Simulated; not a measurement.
A series of runs on SiO2 (Stishovite).

The structure is tetragonal, space group P4_2/mnm (No. 136). The conventional cell has a = 4.177 Å, b = 4.177 Å, c = 2.665 Å, α = 90.00°, β = 90.00°, γ = 90.00°. Nearest to Si lie 6 O at 1.76 to 1.81 Å. Nearest to O lie 3 Si at 1.76 to 1.81 Å. Farther neighbours and most contacts between anions are not listed.

```cif
data_structure
_symmetry_space_group_name_H-M 'P 1'
_symmetry_Int_Tables_number 1
_cell_length_a 4.1773
_cell_length_b 4.1773
_cell_length_c 2.6652
_cell_angle_alpha 90.000
_cell_angle_beta 90.000
_cell_angle_gamma 90.000
_cell_volume 46.51
loop_
_atom_site_label
_atom_site_type_symbol
_atom_site_fract_x
_atom_site_fract_y
_atom_site_fract_z
_atom_site_occupancy
Si1 Si 0.00000 0.00000 0.00000 1
Si2 Si 0.50000 0.50000 0.50000 1
O3 O 0.30590 0.30590 0.00000 1
O4 O 0.19410 0.80590 0.50000 1
O5 O 0.69410 0.69410 0.00000 1
O6 O 0.80590 0.19410 0.50000 1
```

The cell and positions come from the Crystallography Open Database and are kept as given unless a step says otherwise.

G0W0 on PBE, 6×6×8 mesh, hard PAW files, bands and screening cutoff raised together. Program: an electronic-structure code.

| run | 1000 / bands | G0W0 gap (eV) |
| --- | --- | --- |
| 798 bands, 380 eV | 1.253 | 8.748 |
| 292 bands, 190 eV | 3.425 | 8.610 |
| 137 bands, 110 eV | 7.299 | 8.388 |

**Question.** Fit the values against 1000 / bands by a straight line and predict the withheld run, 484 bands, 270 eV (1000 / bands = 2.066). How good is the prediction?

Least squares: the means are x = 3.992 and y = 8.582 eV; Σ(x − x̄)(y − ȳ) = -1.11 and Σ(x − x̄)² = 18.76, so the slope is -0.05918.

G0W0: 8.818 −0.0592 x eV, with an r.m.s. residual of 0.004 eV. It predicts 8.696 eV; the run gave 8.700 eV, a miss of +0.004 eV, 1 % of the range of the series. The prediction is good.

The intercept estimates the gap at the basis limit on this mesh; the two highest rungs alone give 8.822 eV.

Limits: not at the basis limit.

Wall times in the study that this comes from, which may hold more runs than are used here (G0W0, PBE, SiO2, 6 atoms, k-mesh 6×6×8, cutoff 930 eV, contour deformation), all on 1 × NVIDIA H100 80GB HBM3 (shared by up to 3 runs) with 4 threads of AMD EPYC 7R13 (Zen 3), shared host:

| empty bands | screening cutoff | wall time |
| --- | --- | --- |
| 121 | 110 eV | 46 s |
| 276 | 190 eV | 74 s |
| 468 | 270 eV | 2.3 min |
| 782 | 380 eV | 4.6 min |

[Paths, hosts, dates, memory and timing lines, banners, echoed tables and standing remarks are left out of the program output.]

[Logs are printed without paths, hosts, clocks, repeated set-up lines and the standing remarks that a program may print on its own settings, such as how far it seeks lower states.]

[Runs of the session that timed out or met a known fault of the program may be left out.]

[Cells called generated may have been cut or substituted from an entry of the Crystallography Open Database or the Materials Project.]

[Hosts, paths, dates, database ids (printed as entryN), source tags and the programs' standing remarks are cut or masked in the printed files.]
